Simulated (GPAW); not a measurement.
# CrAgS2: which magnetic order is lowest, part 2 of 2

Wanted: the moments of CrAgS2 and the energy of each order that was tried.

GPAW 26.7.0; PBE with U = 3.5 eV on Cr d; plane waves with GPAW's PAW setups, scalar-relativistic.

So far. Step 2 (Run 1 (ferro +)): After 16 cycles the largest moment stands at 3.05 μB.

The database entry behind the starting cell differs from later determinations by our own check (c about 0.3 % short), so it need not match the best structure at ambient conditions.

### Step 3. Start 2: antiferro q=(0,0,1/2) +-

Another pattern of signs weighs the neighbour shells otherwise.

The cell is doubled to 8 atoms to hold this order. Its mesh is chosen so that both cells sample the same points.

Input file order2.py:

```python
import json
import numpy as np
from ase import Atoms
from ase.parallel import paropen, parprint
from gpaw import GPAW

atoms = Atoms(['Cr', 'Cr', 'Ag', 'Ag', 'S', 'S', 'S', 'S'],
    cell=[[1.7487, 1.00961242, 6.827],
         [-1.7487, 1.00961242, 6.827],
         [0.0, -4.03844966, 13.654]],
    scaled_positions=[[0.0, 0.0, 0.0],
         [0.0, 0.0, 0.5],
         [0.156, 0.156, 0.078],
         [0.156, 0.156, 0.578],
         [0.2713, 0.2713, 0.13565],
         [0.2713, 0.2713, 0.63565],
         [0.7341, 0.7341, 0.36705],
         [0.7341, 0.7341, 0.86705]],
    pbc=True,
    magmoms=[3.0, -3.0, 0.0, 0.0, 0.0, 0.0, 0.0, 0.0])
atoms.calc = GPAW(mode={'name': 'pw', 'ecut': 550},
    xc='PBE',
    kpts={'size': (8, 8, 4), 'gamma': True},
    occupations={'name': 'fermi-dirac', 'width': 0.05},
    convergence={'density': 1e-05, 'energy': 1e-05},
    maxiter=200,
    setups={'Cr': ':d,3.5'},
    symmetry={'tolerance': 1e-4},
    txt='order2.txt')
e = atoms.get_potential_energy(force_consistent=True)
res = {'free_energy': e, 'energy_sigma0': atoms.get_potential_energy(), 'fermi_energy': atoms.calc.get_fermi_level()}
res['moments'] = atoms.get_magnetic_moments().tolist()
res['total'] = atoms.get_magnetic_moment()
parprint('site moments (muB):', np.round(res['moments'], 3))
parprint(f"total moment: {res['total']:.3f} muB")
parprint(f'free energy: {e:.6f} eV')
atoms.calc.write('order2.gpw')
with paropen('results.json', 'w') as f:
    json.dump(res, f)
```

Run with:

```console
$ OMP_NUM_THREADS=1 mpirun -n 4 gpaw python order2.py > order2.log
```

What it wrote:

```text
UserWarning: The angles between your unit-cell vectors are 28.4, 28.4 and 28.4 degrees.  Results may be wrong!  Please Niggli-reduce your unit-cell so that the angles are closer to 90 degrees:

  from ase.build import niggli_reduce
  niggli_reduce(atoms)

UserWarning: The angles between your unit-cell vectors are 28.4, 28.4 and 28.4 degrees.  Results may be wrong!  Please Niggli-reduce your unit-cell so that the angles are closer to 90 degrees:

  from ase.build import niggli_reduce
  niggli_reduce(atoms)

UserWarning: The angles between your unit-cell vectors are 28.4, 28.4 and 28.4 degrees.  Results may be wrong!  Please Niggli-reduce your unit-cell so that the angles are closer to 90 degrees:

  from ase.build import niggli_reduce
  niggli_reduce(atoms)

UserWarning: The angles between your unit-cell vectors are 28.4, 28.4 and 28.4 degrees.  Results may be wrong!  Please Niggli-reduce your unit-cell so that the angles are closer to 90 degrees:

  from ase.build import niggli_reduce
  niggli_reduce(atoms)

site moments (muB): [ 3.0e+00 -3.0e+00  2.0e-03 -2.0e-03 -3.6e-02  3.6e-02  2.6e-02 -2.6e-02]
total moment: -0.000 muB
free energy: -42.300109 eV

--- order2.txt ---
Input parameters:
  mode=PW(ecut=550),
  convergence={'density': 1e-05, 'energy': 1e-05},
  kpts=MonkhorstPack(size=(8, 8, 4), gamma=True),
  maxiter=200,
  occupations=Occupations(name='fermi-dirac', width=0.05),
  setups={'Cr': ':d,3.5'},
  symmetry=Symmetry(tolerance=0.0001),
  xc=XC(name='PBE')

Diagonalizing LCAO Hamiltonian
Converting LCAO to pw mode

       S

         S

       S

       Ag

       CrS

         Ag

         Cr

Atoms  # Å, Bohr magnetons
|   | symbol |         x |         y |         z |    initial magnetic moments |
|---|--------|-----------|-----------|-----------|-----------------------------|
| 0 |     Cr |  0.000000 |  0.000000 |  0.000000 | ( 0.0000,  0.0000,  3.0000) |
| 1 |     Cr |  0.000000 | -2.019225 |  6.827000 | ( 0.0000,  0.0000, -3.0000) |
| 2 |     Ag | -0.000000 |  0.000000 |  3.195036 | ( 0.0000,  0.0000,  0.0000) |
| 3 |     Ag | -0.000000 | -2.019225 | 10.022036 | ( 0.0000,  0.0000,  0.0000) |
| 4 |      S |  0.000000 |  0.000000 |  5.556495 | ( 0.0000,  0.0000,  0.0000) |
| 5 |      S |  0.000000 | -2.019225 | 12.383495 | ( 0.0000,  0.0000,  0.0000) |
| 6 |      S | -0.000000 |  0.000000 | 15.035102 | ( 0.0000,  0.0000,  0.0000) |
| 7 |      S | -0.000000 | -2.019225 | 21.862102 | ( 0.0000,  0.0000,  0.0000) |

Unit cell  # Å
| periodic |         x |         y |         z |   lengths |    angles |
|----------|-----------|-----------|-----------|-----------|-----------|
|      yes |  1.748700 |  1.009612 |  6.827000 |  7.119354 | 28.437690 |
|      yes | -1.748700 |  1.009612 |  6.827000 |  7.119354 | 28.437690 |
|      yes |  0.000000 | -4.038450 | 13.654000 | 14.238708 | 28.437690 |

Number of symmetries: 2

BZ-sampling:
  Number of BZ points: 256
  Number of IBZ points: 78

  Monkhorst-Pack size: [8, 8, 4]
  Monkhorst-Pack shift: [0.0625, 0.0625, 0.125]

Plane wave coefficients: 4277
Cutoff: 550.0 eV

Spin-components: 2 (collinear spins)
Bands:           46
Projectors:      44
Spin-degeneracy: 1
Datatype:        complex128

Parallelization:
  kpt:    4
  domain: 1
  band:   1

Density:
  Valence electrons: 70.0
  Components: 2
  Grid points: [40 40 80]
  Charge: 0.0  # |e|

Potential:
  Grid points: [40 40 80]

[... setups left out ...]
Reference energy: -389790.887197  # eV

eigensolver:
  PPCG
  Converge bands: occupied
  niter=2

density mixing:
  MSR1-Mixer
  Pratt-step length: 0.05
  Maximum mixing coefficient: 0.75
  Old densities: 10
  SVD Regularization: 0.005
  Good broyden scale: 1.0
  Trust region scale: 1.0
  Backstep threshold: 4.0
  History deletion threshold: 6.0
  Fourier metric: weight=20.0, sigma=0.015

occupation numbers:
  Fermi-Dirac:
    width: 0.0500  # eV

poisson solver:
  ecut: 4400.0  # eV

xc functional:
  name: PBE with 2 nearest neighbor stencil

convergence criteria:
- Maximum integral of absolute [dens]ity change: 1e-05 electrons / valence electron
- Maximum [total energy] change in last 3 cyles: 1e-05 eV / valence electron
- Maximum integral of absolute [eigenst]ate change: 4e-08 eV^2 / valence electron
maximum number of iterations: 200

SCF iterations
|iter     |      energy | eigst |  dens |  magmom |
|---------|-------------|-------|-------|---------|
|iter:   1|  -43.493528 | +0.17 |       |  +0.0000|
|iter:   2|  -40.324848 | -1.04 | -0.82 |  -0.0000|
|iter:   3|  -40.216088 | -1.62 | -1.02 |  +0.0000|
|iter:   4|  -41.286154 | -1.35 | -1.13 |  +0.0000|
|iter:   5|  -42.209721 | -1.64 | -1.35 |  +0.0000|
|iter:   6|  -42.279443 | -1.86 | -1.65 |  +0.0000|
|iter:   7|  -42.303801 | -2.87 | -2.05 |  -0.0000|
|iter:   8|  -42.302284 | -3.16 | -2.21 |  -0.0000|
|iter:   9|  -42.299960 | -3.47 | -2.40 |  +0.0000|
|iter:  10|  -42.300045 | -4.11 | -2.63 |  +0.0000|
|iter:  11|  -42.300068c| -3.97 | -2.81 |  -0.0000|
|iter:  12|  -42.300093c| -4.78 | -3.48 |  -0.0000|
|iter:  13|  -42.300104c| -5.65 | -4.02 |  -0.0000|
|iter:  14|  -42.300106c| -6.10 | -4.31 |  -0.0000|
|iter:  15|  -42.300108c| -6.54 | -4.64 |  +0.0000|
|iter:  16|  -42.300108c| -6.96 | -4.95 |  +0.0000|
|iter:  17|  -42.300108c| -7.37 | -5.20c|  +0.0000|
|iter:  18|  -42.300108c| -7.57c| -5.56c|  -0.0000|

Converged in 18 steps
Energy contributions relative to reference atoms: (reference = -389790.887197)

Energy contributions:
  Kinetic:          34.381178
  Coulomb:         -40.720309
  Zero:              0.658594
  External:          0.000000
  Xc:              -36.619569
  Entropy:          -0.000002
  Spinorbit:         0.000000
  ----------------------------
  Free energy:     -42.300109
  Extrapolated:    -42.300108

dipole moment: (0.000000, -0.002014, -162.294512)  # |e|*Ang

Total magnetic moment: (0.000000, 0.000000, -0.000000)

Local magnetic moments
|        x |        y |         z |
|----------|----------|-----------|
| 0.000000 | 0.000000 |  3.000383 |  # Cr   0
| 0.000000 | 0.000000 | -3.000383 |  # Cr   1
| 0.000000 | 0.000000 |  0.002131 |  # Ag   2
| 0.000000 | 0.000000 | -0.002131 |  # Ag   3
| 0.000000 | 0.000000 | -0.035789 |  # S    4
| 0.000000 | 0.000000 |  0.035789 |  # S    5
| 0.000000 | 0.000000 |  0.026376 |  # S    6
| 0.000000 | 0.000000 | -0.026376 |  # S    7

Fermi level: 6.821
Eigenvalues  # (at kpt = [0.000, 0.000, 0.000])
| band index |      eig [eV] | occ [0-1] |      eig [eV] | occ [0-1] |
|------------|---------------|-----------|---------------|-----------|
|          0 |       -48.290 |     1.000 |       -48.290 |     1.000 |
|        ... |               |           |               |           |
|         27 |         4.016 |     1.000 |         4.016 |     1.000 |
|         28 |         4.195 |     1.000 |         4.195 |     1.000 |
|         29 |         4.456 |     1.000 |         4.456 |     1.000 |
|         30 |         4.807 |     1.000 |         4.807 |     1.000 |
|         31 |         5.039 |     1.000 |         5.039 |     1.000 |
|         32 |         5.152 |     1.000 |         5.152 |     1.000 |
|         33 |         6.328 |     1.000 |         6.328 |     1.000 |
|         34 |         6.330 |     1.000 |         6.330 |     1.000 |
|         35 |         8.171 |     0.000 |         8.171 |     0.000 |
|         36 |         8.230 |     0.000 |         8.230 |     0.000 |
|         37 |         8.308 |     0.000 |         8.308 |     0.000 |
|         38 |         9.004 |     0.000 |         9.004 |     0.000 |
|         39 |        10.154 |     0.000 |        10.154 |     0.000 |
|         40 |        10.189 |     0.000 |        10.189 |     0.000 |
|         41 |        10.360 |     0.000 |        10.360 |     0.000 |
|         42 |        10.441 |     0.000 |        10.441 |     0.000 |
|        ... |               |           |               |           |
|         45 |        12.242 |     0.000 |        12.242 |     0.000 |

Gap: 1.061 eV
Transition (v -> c):
  (s=1, k=0, n=34, [0.00, 0.00, 0.00]) -> (s=0, k=24, n=35, [0.25, 0.00, 0.50])
Direct/indirect transitions are different
Direct gap: 1.573 eV
Transition at: (s=1->0, k=11, n=34, [0.12, 0.12, 0.00])
```

Hardware: 4 MPI ranks of Arm Neoverse V2, shared host.

Spin moment in the augmentation sphere by atom:

```csv
atom,spin moment in the augmentation sphere (μB)
Cr1,3.00
Cr2,-3.00
Ag3,0.00
Ag4,0.00
S5,-0.04
S6,0.04
S7,0.03
S8,-0.03
```

This step gave:

- magnetization: 0 μB
- final state: antiferromagnetic

It lies 34.6 meV a seeded atom over the first start, and its largest moment is 3.00 μB against 3.05 μB.

### Step 4. Start 3: no spin polarisation

This run holds no moments, which gives a state to set the others against.

Input file nospin.py:

```python
import json
import numpy as np
from ase import Atoms
from ase.parallel import paropen, parprint
from gpaw import GPAW

atoms = Atoms(['Cr', 'Ag', 'S', 'S'],
    cell=[[1.7487, 1.00961242, 6.827],
         [-1.7487, 1.00961242, 6.827],
         [0.0, -2.01922483, 6.827]],
    scaled_positions=[[0.0, 0.0, 0.0],
         [0.156, 0.156, 0.156],
         [0.2713, 0.2713, 0.2713],
         [0.7341, 0.7341, 0.7341]],
    pbc=True)
atoms.calc = GPAW(mode={'name': 'pw', 'ecut': 550},
    xc='PBE',
    kpts={'size': (8, 8, 8), 'gamma': True},
    occupations={'name': 'fermi-dirac', 'width': 0.05},
    convergence={'density': 1e-05, 'energy': 1e-05},
    maxiter=200,
    setups={'Cr': ':d,3.5'},
    symmetry={'tolerance': 1e-4},
    txt='nospin.txt')
e = atoms.get_potential_energy(force_consistent=True)
res = {'free_energy': e, 'energy_sigma0': atoms.get_potential_energy(), 'fermi_energy': atoms.calc.get_fermi_level()}
parprint(f'free energy: {e:.6f} eV')
atoms.calc.write('nospin.gpw')
with paropen('results.json', 'w') as f:
    json.dump(res, f)
```

Run with:

```console
$ OMP_NUM_THREADS=1 mpirun -n 4 gpaw python nospin.py > nospin.log
```

What it wrote:

```text
UserWarning: The angles between your unit-cell vectors are 28.4, 28.4 and 28.4 degrees.  Results may be wrong!  Please Niggli-reduce your unit-cell so that the angles are closer to 90 degrees:

  from ase.build import niggli_reduce
  niggli_reduce(atoms)

[...]
|          0 |       -48.524 |     2.000 |
|        ... |               |           |
|          8 |         2.352 |     2.000 |
|          9 |         2.664 |     2.000 |
|         10 |         2.664 |     2.000 |
|         11 |         3.813 |     2.000 |
[...]
|         21 |         9.793 |     0.000 |
|         22 |        12.227 |     0.000 |
|         23 |        14.566 |     0.000 |
|         24 |        14.693 |     0.000 |

No gap
No difference between direct/indirect transitions

[key lines of the parts left out:]
Free energy:     -17.914180
Converged in 17 steps
dipole moment: (-0.000000, -0.000000, -81.397721)  # |e|*Ang
Fermi level: 6.234
```

Hardware: 4 MPI ranks.

Read from the output:

```yaml
final_state: non-magnetic (no spin polarisation)
```

It lies 3270 meV a seeded atom over the first start.

### Step 5. Ranking

These are free energies at a smearing of 0.05 eV, so its entropy term is in the differences. They are divided by the number of seeded atoms, so that cells of unlike size compare. Wavevectors q in the names are fractions of the reciprocal vectors of the first run's cell.

Orders:

```csv
start,final state,typed order kept,energy over the lowest (meV a seeded atom),largest site moment (μB),net moment (μB a primitive cell),mesh matched
ferro +,ferromagnetic,yes,0,3.047,3,yes
"antiferro q=(0,0,1/2) +-",antiferromagnetic,yes,34.61,3,0,yes
no spin polarisation,non-magnetic,-,3270,0,0,yes
```

### Step 6. Outcome

- lowest state found: ferromagnetic (typed ferro +)
- largest site moment: 3.05 μB
- next state: antiferromagnetic, 34.6 meV a seeded atom higher
- run without spin seeds, over the lowest: 3270 meV a seeded atom

**Reading.** The lowest state found is ferromagnetic, reached from the start ferro +, with moments up to 3.05 μB. The next state costs 35 meV a seeded atom. Under a U a spinless open shell is left with part-filled orbitals, which the U penalises, so its energy is no clean measure of what the moments gain. This is the lowest of 3 finished starts, no proof of the ground state.

[Logs and program files are shortened in this print: banners, set-up blocks, solver, clock and traceback lines can be left out without a mark of their own.]

[Logs are printed without paths, hosts, clocks, repeated set-up lines and the standing remarks that a program may print on its own settings, such as how far it seeks lower states.]

[Hosts, paths, dates, database ids (printed as entryN), source tags and the programs' standing remarks are cut or masked in the printed files.]

[Where a cell is said to come from a database of computed structures, the database is the Materials Project.]
